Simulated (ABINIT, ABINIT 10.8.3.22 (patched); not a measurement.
# BN (P6_3/mmc): RPA correlation energy against the basis

Aim: the RPA correlation energy of BN (P6_3/mmc) as bands and response cutoff rise.

Method: PBE and many-body steps on it, plane waves, in ABINIT 10.8.3.22 (patched build).

Most raw output is cut from this account.

The database entry behind the starting cell differs from later determinations by our own check (about 0.3 % short, minor phase), so it need not match the best structure at ambient conditions.

### Step 1. Starting point

Symmetry: P6_3/mmc, No. 194, hexagonal system. Conventional cell: a = 2.498 Å, b = 2.498 Å, c = 6.636 Å, α = 90.00°, β = 90.00°, γ = 120.00°. Nearest to B lie 3 N at 1.44 Å. N has 3 B at 1.44 Å nearest. Farther neighbours and most contacts between anions are not listed.

The cell and positions come from the Crystallography Open Database and are kept as given unless a step says otherwise.

### Step 2. Empty states on the mesh, 3×3×2 mesh, 125 bands

This step: ABINIT 10.8.3.22 (patched build); DFT, PBE, plane waves, norm-conserving pseudopotentials.

The sums over transitions need many empty states on a uniform mesh; this step solves for them.

File run.abi:

```
acell 3*1.0 Angstrom
rprim 
  2.498240000029 -0.000000000007 0.000000000000
  -1.249120000009 2.163539304779 0.000000000000
  0.000000000000 0.000000000000 6.635700000000
ntypat 2
znucl 5 7
natom 4
typat 1 1 2 2
xred 
  0.333333333333 0.666666666667 0.250000000000
  0.666666666667 0.333333333333 0.750000000000
  0.333333333333 0.666666666667 0.750000000000
  0.666666666667 0.333333333333 0.250000000000
pp_dirpath "pseudos"
pseudos "B.upf, N.upf"
ecut 36
ngkpt 3 3 2
nshiftk 1
shiftk 0 0 0
kptopt 1
chksymbreak 0
iscf -2
irdden 1
istwfk *1
nband 125
nbdbuf 10
tolwfr 1e-09
nstep 60
prtvol 0
indata_prefix "in"
outdata_prefix "out"
tmpdata_prefix "tmp"
```

Command:

```sh
$ abinit run.abi > log
```

The job ended after 46 s (1 MPI rank of Arm Neoverse V1, shared host; peak memory 0.09 GiB).

Numbers from this step:

- gap: 4.687 eV
- k of the valence top: 0.3333, 0.3333, 0.5
- k of the conduction bottom: 0.3333, 0.3333, 0.5
- least direct gap: 4.687 eV
- k points computed: 6
- lowest point of the top converged band, above the valence top: 108.5329 eV

On this mesh the gap is 4.687 eV.

The density comes from a self-consistent run that is not shown.

### Step 3. RPA energy: 3×3×2 mesh, 25 bands, screening to 43.5 eV

The RPA dielectric matrix is built and inverted for each q.

This step: RPA screening on PBE, plane waves, norm-conserving pseudopotentials.

run.abi, as its differences from that of step 2:

```diff
@@ -22,10 +22,15 @@
 chksymbreak 0
-iscf -2
-irdden 1
 istwfk *1
-nband 125
-nbdbuf 10
-tolwfr 1e-09
-nstep 60
-prtvol 0
+occopt 1
+irdwfk 1
+optdriver 3
+nband 25
+ecuteps 1.6
+inclvkb 2
+awtr 1
+symchi 1
+gwcalctyp 1
+nfreqre 0
+nfreqim 8
+gwrpacorr 1
 indata_prefix "in"
```

Command:

```sh
$ abinit run.abi > log
```

The job ended after 4.2 s (1 MPI rank; peak memory 0.11 GiB).

This step gave:

```yaml
eps_infinity_with_local_fields_on_this_mesh_along_the_program_s_q_direction: 4.796
the_same_without_local_fields: 5.053
plasma_frequency: 24.80 eV
plane_waves_in_the_screening_matrix: 25
rpa_correlation_energy: -6.952 eV
```

Local fields lower ε∞ by 5 %. On a Γ-centred mesh this coarse the value itself is usually too large, while a short band sum pulls it down.

### Step 4. RPA energy: 3×3×2 mesh, 45 bands, screening to 70.7 eV

run.abi, as its differences from that of step 3:

```diff
@@ -26,4 +26,4 @@
 optdriver 3
-nband 25
-ecuteps 1.6
+nband 45
+ecuteps 2.6
 inclvkb 2
```

Command:

```sh
$ abinit run.abi > log
```

Run time: 6.7 s. Hardware: 1 MPI rank; peak memory 0.13 GiB.

This step gave:

```yaml
eps_infinity_with_local_fields_on_this_mesh_along_the_program_s_q_direction: 4.800
the_same_without_local_fields: 5.086
plasma_frequency: 24.80 eV
plane_waves_in_the_screening_matrix: 51
rpa_correlation_energy: -12.66 eV
```

### Step 5. RPA energy: 3×3×2 mesh, 77 bands, screening to 108.8 eV

run.abi, as its differences from that of step 4:

```diff
@@ -26,4 +26,4 @@
 optdriver 3
-nband 45
-ecuteps 2.6
+nband 77
+ecuteps 4
 inclvkb 2
```

Command:

```sh
$ abinit run.abi > log
```

Elapsed: 12 s, on 1 MPI rank; peak memory 0.19 GiB.

This step gave:

* ε∞ with local fields, on this mesh, along the program's q direction: 4.785
* the same without local fields: 5.093
* plasma frequency: 24.80 eV
* plane waves in the screening matrix: 83
* RPA correlation energy: -16.36 eV

### Step 6. RPA energy: 3×3×2 mesh, 115 bands, screening to 144.2 eV

run.abi, as its differences from that of step 5:

```diff
@@ -26,4 +26,4 @@
 optdriver 3
-nband 77
-ecuteps 4
+nband 115
+ecuteps 5.3
 inclvkb 2
```

Command:

```sh
$ abinit run.abi > log
```

The job ended after 23 s (1 MPI rank; peak memory 0.2 GiB).

Numbers from this step:

```
ε∞ with local fields, on this mesh, along the program's q direction : 4.734
the same without local fields                                       : 5.094
plasma frequency                                                    : 24.80 eV
plane waves in the screening matrix                                 : 151
RPA correlation energy                                              : -19.61 eV
```

### Step 7. RPA energy: 3×3×2 mesh, 45 bands, screening to 136.1 eV, 14 frequencies

run.abi, as its differences from that of step 6:

```diff
@@ -26,4 +26,4 @@
 optdriver 3
-nband 115
-ecuteps 5.3
+nband 45
+ecuteps 5
 inclvkb 2
@@ -33,3 +33,3 @@
 nfreqre 0
-nfreqim 8
+nfreqim 14
 gwrpacorr 1
```

Command:

```sh
$ abinit run.abi > log
```

It took 11 s on 1 MPI rank; peak memory 0.12 GiB.

This step gave:

- ε∞ with local fields, on this mesh, along the program's q direction: 4.740
- the same without local fields: 5.086
- plasma frequency: 24.80 eV
- plane waves in the screening matrix: 139
- RPA correlation energy: -14.54 eV

### Step 8. The rungs together

Times are wall times on 1 MPI rank of Arm Neoverse V1, shared host, good to a factor of about two.

| bands | cutoff (eV) | plane waves | frequencies | E_c (eV/atom) | time |
| --- | --- | --- | --- | --- | --- |
| 25 | 43.5 | 25 | 8 | -1.738 | 4.2 s |
| 45 | 70.7 | 51 | 8 | -3.165 | 6.7 s |
| 77 | 108.8 | 83 | 8 | -4.089 | 12 s |
| 115 | 144.2 | 151 | 8 | -4.903 | 23 s |
| 45 | 136.1 | 139 | 14 | -3.635 | 11 s |

### Step 9. Summary of results

```json
{
 "3×3×2 mesh, 25 bands, screening to 43.5 eV": "-1.738 eV/atom",
 "3×3×2 mesh, 45 bands, screening to 70.7 eV": "-3.165 eV/atom",
 "3×3×2 mesh, 77 bands, screening to 108.8 eV": "-4.089 eV/atom",
 "3×3×2 mesh, 115 bands, screening to 144.2 eV": "-4.903 eV/atom",
 "limit by the two highest rungs": "-6.45 eV/atom"
}
```

**Reading.** Rows off the diagonal of bands and cutoff are checks and stay out of the ladder. The energy is still falling: −0.814 eV/atom over the last rung. A line in cutoff^(−3/2) puts the limit near -6.45 eV/atom, 32 % beyond the top rung; the pair below gives -5.11, so the estimate is rough. The value holds the valence electrons of these pseudopotentials alone, on one mesh; differences between structures converge far faster than the total.

[Paths, hosts, dates, memory and timing lines, banners, echoed tables and standing remarks are left out of the program output.]

[Logs are printed without paths, hosts, clocks, repeated set-up lines and the standing remarks that a program may print on its own settings, such as how far it seeks lower states.]

[Runs of the session that timed out or met a known fault of the program may be left out.]

[Hosts, paths, dates, database ids (printed as entryN), source tags and the programs' standing remarks are cut or masked in the printed files.]

[G0W0 gaps are taken among the corrected bands and points alone; a level outside them can change the order at an edge.]

[Where the unnamed code stands beside ABINIT at settings called matched, ABINIT's density can come from a denser mesh and the files from another edition; pairs whose starting gaps differed by over 0.03 eV were left out, so agreement reads better than it is.]
